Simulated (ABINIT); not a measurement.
# Beyond one shot: CsBr (Pm-3m), part 3 of 3

Aim: iterate the self-energy on CsBr (Pm-3m) and follow the gap from cycle to cycle.

ABINIT 10.8.3; PBE and many-body steps on it, plane waves. Known limits of the many-body steps: not at the basis limit; no spin-orbit coupling; coarse k mesh.

So far. Step 10 (evGW, cycle 1): Against G0W0 in ABINIT (2×2×2 mesh, 60 bands, screening to 106.1 eV, Godby-Needs plasmon pole), the gap moves by +0.705 eV. Step 13 (evGW, cycle 2): Against the cycle before, the gap moves by +0.059 eV.

The database entry behind the starting cell differs from later determinations by our own check (0.1 to 0.3 % short, probably kX units), so it need not match the best structure at ambient conditions.

## (15) Screening, 2×2×2 mesh, 60 bands, screening to 106.1 eV

This step: RPA screening on PBE from quasiparticle energies, plane waves, norm-conserving pseudopotentials.

Contents of run.abi:

```
acell 3*1.0 Angstrom
rprim 
  4.286000000000 0.000000000000 0.000000000000
  0.000000000000 4.286000000000 0.000000000000
  0.000000000000 0.000000000000 4.286000000000
ntypat 2
znucl 55 35
natom 2
typat 1 2
xred 
  0.000000000000 0.000000000000 0.000000000000
  0.500000000000 0.500000000000 0.500000000000
pp_dirpath "pseudos"
pseudos "Cs.upf, Br.upf"
ecut 19
ngkpt 2 2 2
nshiftk 1
shiftk 0 0 0
kptopt 1
chksymbreak 0
istwfk *1
occopt 1
irdwfk 1
optdriver 3
nband 60
ecuteps 3.9
inclvkb 2
awtr 1
symchi 1
irdqps 1
gwcalctyp 10
nqptdm 3
qptdm 
  0.5000000000 0.0000000000 0.0000000000
  0.5000000000 0.5000000000 0.0000000000
  0.5000000000 0.5000000000 0.5000000000
indata_prefix "in"
outdata_prefix "out"
tmpdata_prefix "tmp"
```

Contents of mrgscr.stdin:

```
2
merged
q0_SCR
out_SCR
1
```

The run is started by

```console
$ OMP_NUM_THREADS=1 mpirun -n 4 abinit run.abi > log; mrgscr < mrgscr.stdin
```

The log of the run:

```text
.Version 10.8.3 of ABINIT. v10.8.2 released Aug 2026.

 Symmetries : space group Pm -3 m (#221); Bravais cP (primitive cubic)
[... echo of the input left out ...]
== DATASET  1 ==================================================================
-   mpi_nproc: 4, omp_nthreads: 1 (-1 if OMP is not activated)

--- !DatasetInfo
iteration_state: {dtset: 1, }
dimensions: {natom: 2, nkpt: 4, mband: 60, nsppol: 1, nspinor: 1, nspden: 1, mpw: 2176, }
cutoff_energies: {ecut:  19.0, pawecutdg:  -1.0, }
[...]
q-point number  1        q = ( 0.500000, 0.000000, 0.000000) [r.l.u.]
--------------------------------------------------------------------------------
[... chi0 elements left out ...]
  Average fulfillment of the sum rule on Im[epsilon] for q-point    2 :     94.91  [%]

--------------------------------------------------------------------------------
  q-point number  2        q = ( 0.500000, 0.500000, 0.000000) [r.l.u.]
--------------------------------------------------------------------------------
[... chi0 elements left out ...]
  Average fulfillment of the sum rule on Im[epsilon] for q-point    3 :     88.81  [%]

 [... 1 further q-points ...]
```

Elapsed: 4.3 s, on 4 MPI ranks of Arm Neoverse N1, shared host; peak memory 0.19 GiB; 17 s of CPU time.

Numbers from this step:

```
plasma frequency                    : 16.74 eV
plane waves in the screening matrix : 179
```

This screening reads the quasiparticle levels of the cycle before.

## (16) evGW, cycle 3

This step: evGW on PBE, plane waves, norm-conserving pseudopotentials.

run.abi, as its differences from that of step 15:

```diff
@@ -23,12 +23,10 @@
 irdwfk 1
-optdriver 3
+optdriver 4
 nband 60
-ecuteps 3.9
-inclvkb 2
-awtr 1
-symchi 1
-irdqps 1
 gwcalctyp 10
-nqptdm 3
-qptdm 
+ecutsigx 19
+symsigma 1
+nkptgw 4
+kptgw 
+  0.0000000000 0.0000000000 0.0000000000
   0.5000000000 0.0000000000 0.0000000000
@@ -36,2 +34,11 @@
   0.5000000000 0.5000000000 0.5000000000
+bdgw 
+  1 14
+  1 14
+  1 14
+  1 14
+ecuteps 3.9
+irdscr 1
+ppmodel 1
+irdqps 1
 indata_prefix "in"
```

The run is started by

```console
$ OMP_NUM_THREADS=1 mpirun -n 4 abinit run.abi > log
```

The log of the run:

```text
.Version 10.8.3 of ABINIT. v10.8.2 released Aug 2026.

 Symmetries : space group Pm -3 m (#221); Bravais cP (primitive cubic)
[... echo of the input left out ...]
== DATASET  1 ==================================================================
-   mpi_nproc: 4, omp_nthreads: 1 (-1 if OMP is not activated)

--- !DatasetInfo
iteration_state: {dtset: 1, }
dimensions: {natom: 2, nkpt: 4, mband: 60, nsppol: 1, nspinor: 1, nspden: 1, mpw: 2176, }
cutoff_energies: {ecut:  19.0, pawecutdg:  -1.0, }
[...]
.  kptgw no:  2; Maximum DeltaE = (   0.049   0.112) for band index:  1
.  kptgw no:  3; Maximum DeltaE = (  -0.043   0.029) for band index:  1
.  kptgw no:  4; Maximum DeltaE = (  -0.195   0.012) for band index:  2

== END DATASET(S) ==============================================================
================================================================================

 -outvars: echo values of variables after computation  --------
           etotal      0.0000000000E+00
            nband          60
             nkpt           4
          spgroup         221
 [... the other variables as echoed above ...]

 Calculation completed.
```

It took 16 s on 4 MPI ranks; peak memory 0.42 GiB; 65 s of CPU time.

This step gave:

| Quantity | Value |
| --- | --- |
| quasiparticle gap on the mesh | 7.004 eV |
| gap of the density functional on the mesh | 4.527 eV |
| k of the valence top | 0, 0, 0 |
| k of the conduction bottom | 0, 0, 0 |
| least direct quasiparticle gap on the computed points | 7.004 eV |

Against the cycle before, the gap moves by +0.007 eV.

## (17) Side by side

Times are wall times on 4 MPI ranks of Arm Neoverse N1, shared host, good to a factor of about two. A run's time includes the screening step that it read.

```
           run   mesh  bands  screening cutoff (eV)  DFT gap (eV)  gap on the mesh (eV)  direct (eV)  ε∞ used   time
          G0W0  2×2×2     60                  106.1         4.527                 6.233        6.233     3.47  9.8 s
evGW0, cycle 1  2×2×2     60                  106.1         4.527                 6.578        6.578     3.47   22 s
evGW0, cycle 2  2×2×2     60                  106.1         4.527                 6.495        6.495     3.47   22 s
evGW0, cycle 3  2×2×2     60                  106.1         4.527                 6.499        6.499     3.47   22 s
 evGW, cycle 1  2×2×2     60                  106.1         4.527                 6.938        6.938     2.93   25 s
 evGW, cycle 2  2×2×2     60                  106.1         4.527                 6.997        6.997     2.86   25 s
 evGW, cycle 3  2×2×2     60                  106.1         4.527                 7.004        7.004     2.85   25 s
```

## (18) Outcome

| Property | Result |
| --- | --- |
| G0W0 | 6.233 eV |
| evGW0, cycle 1 | 6.578 eV |
| evGW0, cycle 2 | 6.495 eV |
| evGW0, cycle 3 | 6.499 eV |
| evGW, cycle 1 | 6.938 eV |
| evGW, cycle 2 | 6.997 eV |
| evGW, cycle 3 | 7.004 eV |
| known limits | not at the basis limit; no spin-orbit coupling; coarse k mesh |

**Reading.** Only the bands that the input lists are updated; the others, empty or deep, keep the functional's energies or take a rigid shift. The evGW loop starts from the last levels of evGW0, so its cycles and time come on top of those. evGW0 ends at 6.50 eV, +0.27 eV from G0W0, after 3 cycles that took 49 s beside the first screening; the last moved the gap by 0.004 eV. evGW ends at 7.00 eV, +0.77 eV from G0W0, after 3 cycles that took 75 s beside the first screening; the last moved the gap by 0.007 eV. The first cycle of evGW0 takes the full correction, without the factor Z, so it overshoots the one-shot value. Bands and cutoff are finite, so the gap is not at the basis limit. The miss can reach some tenths of an eV and take either sign; the mesh is an error of its own. The 2×2×2 mesh is coarse for this cell, which bears on the long-range parts of exchange and screening. In the updated screening the q = 0 part is built from Kohn-Sham bands under a rigid shift, the other q from the quasiparticle levels. The many-body steps are scalar-relativistic: spin-orbit coupling is not in them.

[Paths, hosts, dates, memory and timing lines, banners, echoed tables and standing remarks are left out of the program output.]

[Logs are printed without paths, hosts, clocks, repeated set-up lines and the standing remarks that a program may print on its own settings, such as how far it seeks lower states.]

[Runs of the session that timed out or met a known fault of the program may be left out.]

[Hosts, paths, dates, database ids (printed as entryN), source tags and the programs' standing remarks are cut or masked in the printed files.]

[G0W0 gaps are taken among the corrected bands and points alone; a level outside them can change the order at an edge.]

[Where the unnamed code stands beside ABINIT at settings called matched, ABINIT's density can come from a denser mesh and the files from another edition; pairs whose starting gaps differed by over 0.03 eV were left out, so agreement reads better than it is.]
